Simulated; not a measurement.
# CeAl4Si2Ir: parallel and opposed starts, part 2 of 2

Aim: find out whether CeAl4Si2Ir carries moments, and which collinear order costs least.

Plane-wave spin-polarised DFT; first run at PBE with U = 6 eV on Ce f; each input names its own settings.

So far, largest site moment (μB): step 2 (run 1 (ferro +)) 0.993.

In doubt: a part-filled 4f shell, where there is one, can sit in one of many states (steps 3, 4), so energies may not be the lowest and differences between runs may mislead; couplings from runs with rigid moments are approximate, which bears on exchange couplings and what follows from them; derivatives with an open 4f shell can jump between states (in some of the runs), which bears on exchange couplings and what follows from them.

## (3) Run 2 (antiferro q=(0,1/2,0) +−)

Level of this step: PBE with U = 6 eV on Ce f; plane-wave spin-polarised DFT, collinear, default PAW files, self-consistent single point.

Wavevectors q are in fractions of the reciprocal vectors of the first cell as typed.

Now an order with opposed moments, at the same cutoff and smearing.

To compare like with like, the orbital state of the lowest run so far is carried over.

The cell is doubled to 16 atoms to hold this order.

The input, input.yaml:

```yaml
crystal:
  lattice:
    - [4.264056, 0.0, 0.0]
    - [0.0, 8.528112, 0.0]
    - [0.0, 0.0, 7.915248]
  atoms:
    - { symbol: Ce, position: [0.0, 0.0, 0.5], spin: 1.0 }
    - { symbol: Ce, position: [0.0, 0.5, 0.5], spin: -1.0 }
    - { symbol: Al, position: [0.0, 0.25, 0.829395] }
    - { symbol: Al, position: [0.0, 0.75, 0.829395] }
    - { symbol: Al, position: [0.5, 0.0, 0.829395] }
    - { symbol: Al, position: [0.5, 0.5, 0.829395] }
    - { symbol: Al, position: [0.0, 0.25, 0.170605] }
    - { symbol: Al, position: [0.0, 0.75, 0.170605] }
    - { symbol: Al, position: [0.5, 0.0, 0.170605] }
    - { symbol: Al, position: [0.5, 0.5, 0.170605] }
    - { symbol: Si, position: [0.5, 0.25, 0.643508] }
    - { symbol: Si, position: [0.5, 0.75, 0.643508] }
    - { symbol: Si, position: [0.5, 0.25, 0.356492] }
    - { symbol: Si, position: [0.5, 0.75, 0.356492] }
    - { symbol: Ir, position: [0.0, 0.0, 0.0] }
    - { symbol: Ir, position: [0.0, 0.5, 0.0] }
magnetization:
  spin_polarized: true
kpoints:
  mp_grid: { grid: [10, 5, 6] }
hamiltonian:
  xc: pbe
  hubbard:
    occupation_matrices:
      a0_more:
        matrix:
          - [0.0111, 0.0, 0.0, 0.0003, 0.0, 0.0, 0.0]
          - [0.0, 0.6295, 0.0, 0.0, 0.0, 0.474, 0.0]
          - [0.0, 0.0, 0.0046, 0.0, 0.0, 0.0, -0.0017]
          - [0.0003, 0.0, 0.0, 0.0088, 0.0, 0.0, 0.0]
          - [0.0, 0.0, 0.0, 0.0, 0.0097, 0.0, 0.0]
          - [0.0, 0.474, 0.0, 0.0, 0.0, 0.3651, 0.0]
          - [0.0, 0.0, -0.0017, 0.0, 0.0, 0.0, 0.0077]
      a0_less:
        matrix:
          - [0.0103, 0.0, 0.0, 0.0, 0.0, 0.0, 0.0]
          - [0.0, 0.0034, 0.0, 0.0, 0.0, 0.0006, 0.0]
          - [0.0, 0.0, 0.004, 0.0, 0.0, 0.0, -0.0014]
          - [0.0, 0.0, 0.0, 0.0074, 0.0, 0.0, 0.0]
          - [0.0, 0.0, 0.0, 0.0, 0.0091, 0.0, 0.0]
          - [0.0, 0.0006, 0.0, 0.0, 0.0, 0.0065, 0.0]
          - [0.0, 0.0, -0.0014, 0.0, 0.0, 0.0, 0.0069]
    sites:
      - { site: 0, l: f, u_eff: 6.0, starting_ns: [{ spin: up, occupation_matrix: a0_more }, { spin: down, occupation_matrix: a0_less }] }
      - { site: 1, l: f, u_eff: 6.0, starting_ns: [{ spin: up, occupation_matrix: a0_less }, { spin: down, occupation_matrix: a0_more }] }
scf:
  occupations: { method: fermi_dirac, width: 0.1 }
  lower_state_search: "off"
checkpoint:
  write: ground.run
  compress: false
  write_wavefunctions: false
  write_every: 100000
```

On the command line:

```console
$ dft run input.yaml --threads 4 --pin off --max-ram 8192MiB --backend cpu --events-out ev --progress --plain --runs-dir out
```

Numbers of over 12 decimals in the logs are rounded to 6 here.

Log:

```text
[...]
band count auto-derived: 68, from the close of a first SCF at 66 (N_el = 98.0; filled up to band 49; 66 by the electrons, moments and atoms)
[...]
Crystal: 16 atoms, lattice volume = 287.833 Å³
Basis set: ecut = 420 eV, 5605 PW (Γ)
Bands: 66, of which v1, the nominal top of the filled ones, is band 49 counted from 1 (48 counted from 0)
Symmetry: 8 space group operations
[...]
k-points: 72 of 300
[...]
Starting moments: Σ|m| = 2 μB on 2 of 16 sites
Starting magnetic order: antiferromagnet; a translation exchanges its spin sublattices: spin-degenerate at every k-point
[...]
SCF iter   1: F=—  HF=-43880.035288 eV  |F-HF|=—  |Δ(HF+E_count)|=         —  Δρ=5.00e-2 (↑5.00e-2 ↓5.00e-2)  dr2=5.11e1  dr2_m=1.03e0  M=0.000 μB ∫|m|=2.071 μB  β_m=1.00  ethr=3.10e-3  ⟨swp⟩=12.5  Hψ=26763  notcnv=0  defer=4
[...]
SCF iter   5: F=—  HF=-43873.357552 eV  |F-HF|=—  |Δ(HF+E_count)|=   4.32e-2  Δρ=3.23e-3 (↑3.23e-3 ↓3.23e-3)  dr2=1.40e-1  dr2_m=1.60e-3  M=0.000 μB ∫|m|=2.231 μB  β_m=0.30  ethr=4.05e-4  ⟨swp⟩=9.9  Hψ=13747  notcnv=0  defer=75
[...]
spin-set hold released at iteration 5 (site moments contracting): the magnetisation degrees of freedom join the quasi-Newton model from the next iteration; the mixer history was flushed
SCF iter   6: F=—  HF=-43873.366983 eV  |F-HF|=—  |Δ(HF+E_count)|=   9.43e-3  Δρ=2.27e-3 (↑2.27e-3 ↓2.27e-3)  dr2=7.49e-2  dr2_m=5.21e-4  M=0.000 μB ∫|m|=2.228 μB  β_m=0.63  ethr=1.43e-4  ⟨swp⟩=5.4  Hψ=7778  notcnv=0  defer=37
[...]
SCF iter  14: F=-43873.375907 eV  HF=-43873.375907 eV  |F-HF|=3.87e-8  |Δ(HF+E_count)|=   7.59e-7  Δρ=2.05e-6 (↑2.05e-6 ↓2.05e-6)  dr2=3.48e-8  dr2_m=4.33e-9  M=0.000 μB ∫|m|=2.221 μB  ethr=6.61e-11  ⟨swp⟩=7.1  Hψ=16463  notcnv=0
SCF 1, on 66 bands, converged in 14 iterations: F = -43873.375907 eV; the run's SCF on all bands comes behind
[...]
The result of the SCF on 66 bands, without forces or a stress, told ahead of the SCF on all bands, whose result is the run's:
SCF converged after 14 iterations
Magnetization: 0.0000 μB (49.0000 up, 49.0000 down)
Absolute magnetization: 2.1885 μB (∫|ρ↑−ρ↓|, with the PAW one-centre terms)
[...]
Per-site moments (μB) at R_I (Å): [(0.997659, 1.329080), (-0.997659, 1.329080), (7.96849590041085e-18, 1.041027), (3.3809568812525835e-17, 1.041027), (-0.00229523, 1.041027), (0.00229523, 1.041027), (2.188473654316833e-17, 1.041027), (-8.042228712262296e-18, 1.041027), (-0.00229523, 1.041027), (0.00229523, 1.041027), (-1.5381463195092952e-17, 0.937119), (2.0826159547180318e-17, 0.937119), (2.883312973753133e-18, 0.937119), (-1.9605438245628143e-17, 0.937119), (7.390342003204615e-5, 1.041027), (-7.390342003204615e-5, 1.041027)]
Free energy (F): -43873.375907 eV
[...]
Internal energy: -43873.226915 eV  (E = F + TS)
E sigma→0 (E₀):  -43873.301411 eV
Entropy (-TS):   -0.148992 eV (-9.312 meV/atom)
Fermi energy:    11.147415 eV
[...]
--- Specified on-site occupations, and those of the state reported ---
  electrons in the specified blocks: 2.1682 specified, 2.1681 found
  site 0 (l=f) ↑: largest change of an orbital's occupation 0.0014; electrons 1.0365 specified, 1.0369 found; spectral distance 0.0003
  site 1 (l=f) ↓: largest change of an orbital's occupation 0.0014; electrons 1.0365 specified, 1.0369 found; spectral distance 0.0003
[...]
--- Band table (eV; the first three rows and the last of 144) ---
  k-point 0 ↑: bands = [... 45 lower, 9.8900, 10.6969, 10.9508, 11.2598, 11.2905, 11.4249, 11.4627, 11.6377, ... 13 higher]
  k-point 1 ↑: bands = [... 45 lower, 10.0438, 10.7289, 10.8354, 10.8734, 10.9419, 11.5155, 11.6123, 11.6465, ... 13 higher]
  k-point 2 ↑: bands = [... 45 lower, 10.3231, 10.5955, 10.6504, 10.7751, 11.1160, 11.8921, 11.9691, 12.0200, ... 13 higher]
  k-point 71 ↓: bands = [... 45 lower, 8.8211, 9.1395, 10.0412, 10.8076, 12.3060, 12.3904, 12.6020, 12.6203, ... 13 higher]
Bands: 68, of which v1, the nominal top of the filled ones, is band 49 counted from 1 (48 counted from 0)
[...]
Starting moments: Σ|m| = 2 μB on 2 of 16 sites; this step starts from the density that it was given
iter 1 solved again at ethr=1.07e-6 eV; its pass at ethr=3.10e-3 eV (dr2=1.04e-3 eV) is discarded
SCF iter   1: F=—  HF=-43873.375908 eV  |F-HF|=—  |Δ(HF+E_count)|=         —  Δρ=2.08e-6 (↑2.08e-6 ↓2.08e-6)  dr2=4.17e-8  dr2_m=4.29e-9  M=0.000 μB ∫|m|=2.221 μB  β_m=0.30  ethr=1.07e-6  ⟨swp⟩=3.3  Hψ=35947  notcnv=0
eigensolver tolerance schedule: the retry pair's looser diagonalisation over-reported the residual by 25028.43 of it (diagonalisation noise at an unbounded share of the residual, at the tolerance the schedule requests for it); recorded, not acted on — ethr = c·dr2/N_el stays at c = 1.0e-1
[...]
SCF iter   2: F=-43873.375907 eV  HF=-43873.375907 eV  |F-HF|=4.87e-8  |Δ(HF+E_count)|=   3.92e-7  Δρ=1.78e-6 (↑1.78e-6 ↓1.78e-6)  dr2=1.48e-8  dr2_m=4.04e-9  M=0.000 μB ∫|m|=2.221 μB  ethr=4.26e-11  ⟨swp⟩=13.2  Hψ=27237  notcnv=0
SCF 2 converged in 2 iterations: F = -43873.375907 eV  dr2 = 1.48e-8
SCF converged after 16 iterations (14 of them on 66 bands)
Magnetization: 0.0000 μB (49.0000 up, 49.0000 down)
Absolute magnetization: 2.1885 μB (∫|ρ↑−ρ↓|, with the PAW one-centre terms)
[...]
Per-site moments (μB) at R_I (Å): [(0.997659, 1.329080), (-0.997659, 1.329080), (4.31007625981632e-17, 1.041027), (1.084085943269683e-17, 1.041027), (-0.00229524, 1.041027), (0.00229524, 1.041027), (1.546162935245974e-17, 1.041027), (-3.3856902103428862e-18, 1.041027), (-0.00229524, 1.041027), (0.00229524, 1.041027), (-1.6144104694712755e-17, 0.937119), (-1.4979913743403066e-17, 0.937119), (7.739659330778988e-18, 0.937119), (-2.086727476632242e-17, 0.937119), (7.386293708100895e-5, 1.041027), (-7.386293708100895e-5, 1.041027)]
Free energy (F): -43873.375907 eV
[...]
Internal energy: -43873.226916 eV  (E = F + TS)
E sigma→0 (E₀):  -43873.301412 eV
Entropy (-TS):   -0.148991 eV (-9.312 meV/atom)
Fermi energy:    11.147412 eV
[...]
--- Specified on-site occupations, and those of the state reported ---
  electrons in the specified blocks: 2.1682 specified, 2.1681 found
[...]
--- Band table (eV; the first three rows and the last of 144) ---
  k-point 0 ↑: bands = [... 45 lower, 9.8900, 10.6969, 10.9508, 11.2598, 11.2905, 11.4249, 11.4627, 11.6377, ... 15 higher]
  k-point 1 ↑: bands = [... 45 lower, 10.0438, 10.7289, 10.8354, 10.8734, 10.9419, 11.5155, 11.6123, 11.6465, ... 15 higher]
  k-point 2 ↑: bands = [... 45 lower, 10.3231, 10.5955, 10.6504, 10.7751, 11.1160, 11.8921, 11.9691, 12.0200, ... 15 higher]
  k-point 71 ↓: bands = [... 45 lower, 8.8211, 9.1395, 10.0412, 10.8075, 12.3060, 12.3904, 12.6020, 12.6203, ... 15 higher]
Occupation matrices written to <dir>
```

Wall time 91 s (4 threads of Arm Neoverse V1, shared host); peak memory 2.6 GiB.

Site moment by atom:

```
atom  site moment (μB)
 Ce1             0.998
 Ce2            -0.998
 Al3             0.000
 Al4             0.000
 Al5            -0.002
 Al6             0.002
 Al7             0.000
 Al8             0.000
 Al9            -0.002
Al10             0.002
Si11             0.000
Si12             0.000
Si13             0.000
Si14             0.000
Ir15             0.000
Ir16             0.000
```

The run ends antiferromagnetic, with moments up to 0.998 μB.

## (4) Start 3: antiferro q=(1/2,1/2,0) +−

The density is converged from the given moments; the state reached depends on that start.

The shells start from the occupation matrices of the lowest run so far, in the hope that the orders share one orbital state.

This order needs a doubled cell of 16 atoms.

This run holds the same structure in another cell (a 4.264 → 8.528 Å, b 8.528 → 6.030 Å, γ 90.0 → 45.0°).

input.yaml, the sections that differ from step 3:

```yaml
crystal:
  lattice:
    - [8.528112, 0.0, 0.0]
    - [4.264056, 4.264056, 0.0]
    - [0.0, 0.0, 7.915248]
  atoms:
    - { symbol: Ce, position: [0.0, 0.0, 0.5], spin: 1.0 }
    - { symbol: Ce, position: [0.5, 0.0, 0.5], spin: -1.0 }
    - { symbol: Al, position: [0.75, 0.5, 0.829395] }
    - { symbol: Al, position: [0.25, 0.5, 0.829395] }
    - { symbol: Al, position: [0.25, 0.0, 0.829395] }
    - { symbol: Al, position: [0.75, 0.0, 0.829395] }
    - { symbol: Al, position: [0.75, 0.5, 0.170605] }
    - { symbol: Al, position: [0.25, 0.5, 0.170605] }
    - { symbol: Al, position: [0.25, 0.0, 0.170605] }
    - { symbol: Al, position: [0.75, 0.0, 0.170605] }
    - { symbol: Si, position: [0.0, 0.5, 0.643508] }
    - { symbol: Si, position: [0.5, 0.5, 0.643508] }
    - { symbol: Si, position: [0.0, 0.5, 0.356492] }
    - { symbol: Si, position: [0.5, 0.5, 0.356492] }
    - { symbol: Ir, position: [0.0, 0.0, 0.0] }
    - { symbol: Ir, position: [0.5, 0.0, 0.0] }
kpoints:
  mp_grid: { grid: [5, 10, 6] }
# magnetization, hamiltonian, scf, checkpoint: as in step 3
```

Log:

```text
Warning: crystal.symmetry: narrowed to the stabiliser of the occupation matrices — unitary ops 16 → 8, anti-unitary 16 → 8; lowered by the specified shells (site 0, l: f), (site 1, l: f); largest admitted image defect 2.2e-16, smallest excluded 6.2e-1 — at a splitting's scale: the group the occupation matrices' own texture admits
[...]
Crystal: 16 atoms, lattice volume = 287.833 Å³
[...]
k-point 1 ↑: bands = [... 45 lower, 9.5613, 9.5871, 9.9128, 10.8352, 11.5156, 11.6060, 11.8234, 12.4271, ... 15 higher]
  k-point 2 ↑: bands = [... 45 lower, 9.3551, 9.4039, 10.6504, 11.1160, 11.9689, 12.0171, 12.0285, 12.3340, ... 15 higher]
  k-point 71 ↓: bands = [... 45 lower, 9.5401, 9.7140, 10.8090, 10.9451, 11.4391, 12.0150, 12.2203, 12.5985, ... 15 higher]
Occupation matrices written to <dir>
[key lines of the parts left out:]
SCF converged after 16 iterations (14 of them on 66 bands)
Magnetization: 0.0000 μB (49.0000 up, 49.0000 down)
Free energy (F): -43873.375196 eV
Fermi energy:    11.147197 eV
```

Elapsed: 96 s, on 4 threads; peak memory 2.7 GiB; 6.3 min of CPU time.

Site moment by atom:

```
atom  site moment (μB)
 Ce1             0.994
 Ce2            -0.994
 Al3             0.000
 Al4             0.000
 Al5             0.000
 Al6             0.000
 Al7             0.000
 Al8             0.000
 Al9             0.000
Al10             0.000
Si11             0.000
Si12             0.000
Si13             0.000
Si14             0.000
Ir15            -0.001
Ir16             0.001
```

The run ends antiferromagnetic, with moments up to 0.994 μB, 0.0802 meV an atom above the first run in free energy.

## (5) Energies of the orders

Lowest of the starts tried; no proof of the ground state. Ranking, by row:

```
               typed order        final state  order kept  energy over the lowest (meV an atom)  energy (meV a magnetic atom)  largest moment (μB)  net moment (μB a cell)  atoms
                   ferro +      ferromagnetic         yes                                     0                             0                0.993                       1      8
  antiferro q=(0,1/2,0) +-  antiferromagnetic         yes                                 0.036                         0.286                0.998                       0     16
antiferro q=(1/2,1/2,0) +-  antiferromagnetic         yes                                  0.08                         0.642                0.994                       0     16
```

## (6) Check by the couplings

Couplings from a run on the lowest state (rigid moments), the nearest shells, then any above a tenth of the largest J:

```
 pair  distance (Å)  mean J (meV)  range within the shell (meV)
Ce–Ce          4.26        0.0995                          0.26
Ce–Ce          6.03       -0.0439                             0
Ce–Ce          7.92       0.00923                             0
Ce–Ce          8.53       0.00350                         0.031
Ce–Ce          8.99       0.00112                        0.0050
Ce–Ce          9.53      -0.00371                             0
```

With E = −Σ J e·e over ordered pairs, summed pair by pair out to 9.95 Å, the orders cost (meV a magnetic atom):

```
               typed order  self-consistent  from the couplings
                   ferro +              0.0                 0.0
  antiferro q=(0,1/2,0) +-              0.3                 0.5
antiferro q=(1/2,1/2,0) +-              0.6                 0.8
```

## (7) Summary of results

```json
{
  "lowest state found": "ferromagnetic (typed ferro +)",
  "largest site moment in that state": "0.993 μB",
  "net moment a cell in that state": "1 μB",
  "next state": "antiferromagnetic, 0.286 meV a magnetic atom higher"
}
```

**Reading.** Of the runs that finished, the ferromagnetic state from the start «ferro +» lies lowest, with moments up to 0.993 μB, 0.29 meV a magnetic atom below the next, an antiferromagnetic state. The two lowest states lie so close that the mesh, the functional or spin–orbit coupling could swap them. The moments on Ce change by no more than 1 % between the orders, so they keep their size. A coupling run on the lowest state with moments reads a negative rotation (-0.55 meV a cell at q = (-0.50, 0.00, 0.00) of its cell, a point of a coarse mesh), so another order, collinear or not, may lie lower; for orders in the ranking the self-consistent energies outweigh this reading. The couplings rank the orders as the self-consistent runs do; the largest miss is 0.195 meV, on an order at 0.286 meV. These are free energies at a smearing of 0.1 eV; extrapolated to zero width the step to the next state is 0.187 meV a magnetic atom.

To bear in mind: Only free energies at a smearing of 0.1 eV are compared; with states at the Fermi level the differences shift at zero width. Only 3 distinct end states were reached, which is no proof of the ground state: further patterns and wavevectors are not in the ranking. Computed site moments are spin alone, inside a sphere; measured ones hold the orbital part as well. The cell is a computed entry of a database, at its computed volume; whether it is the phase that this substance takes at low temperature was not checked, so the results belong to this structure alone. Compounds of Ce, Sm and Yb can be of mixed valence; a U then imposes a local moment that the real crystal need not have. Open f shells have many stationary orbital fillings and no spin–orbit coupling acts here, so the state need not be the lowest and spin-only moments miss the orbital part.

Comparison with the measured values:

| quantity | measured | PBE with U = 6 eV on Ce f |
| --- | --- | --- |
| moment (Ce) (μB) | 1.41 | 0.99 (-29.6 %) |

Measured values from arxiv:1503.06860 (2015).

**Verdict.** The moment is off by -29.6 %. No cell relaxation is part of this session.

[Logs and program files are shortened in this print: banners, set-up blocks, solver, clock and traceback lines can be left out without a mark of their own.]

[Logs are printed without paths, hosts, clocks, repeated set-up lines and the standing remarks that a program may print on its own settings, such as how far it seeks lower states.]

[Hosts, paths, dates, database ids (printed as entryN), source tags and the programs' standing remarks are cut or masked in the printed files.]

[Where a cell is said to come from a database of computed structures, the database is the Materials Project.]
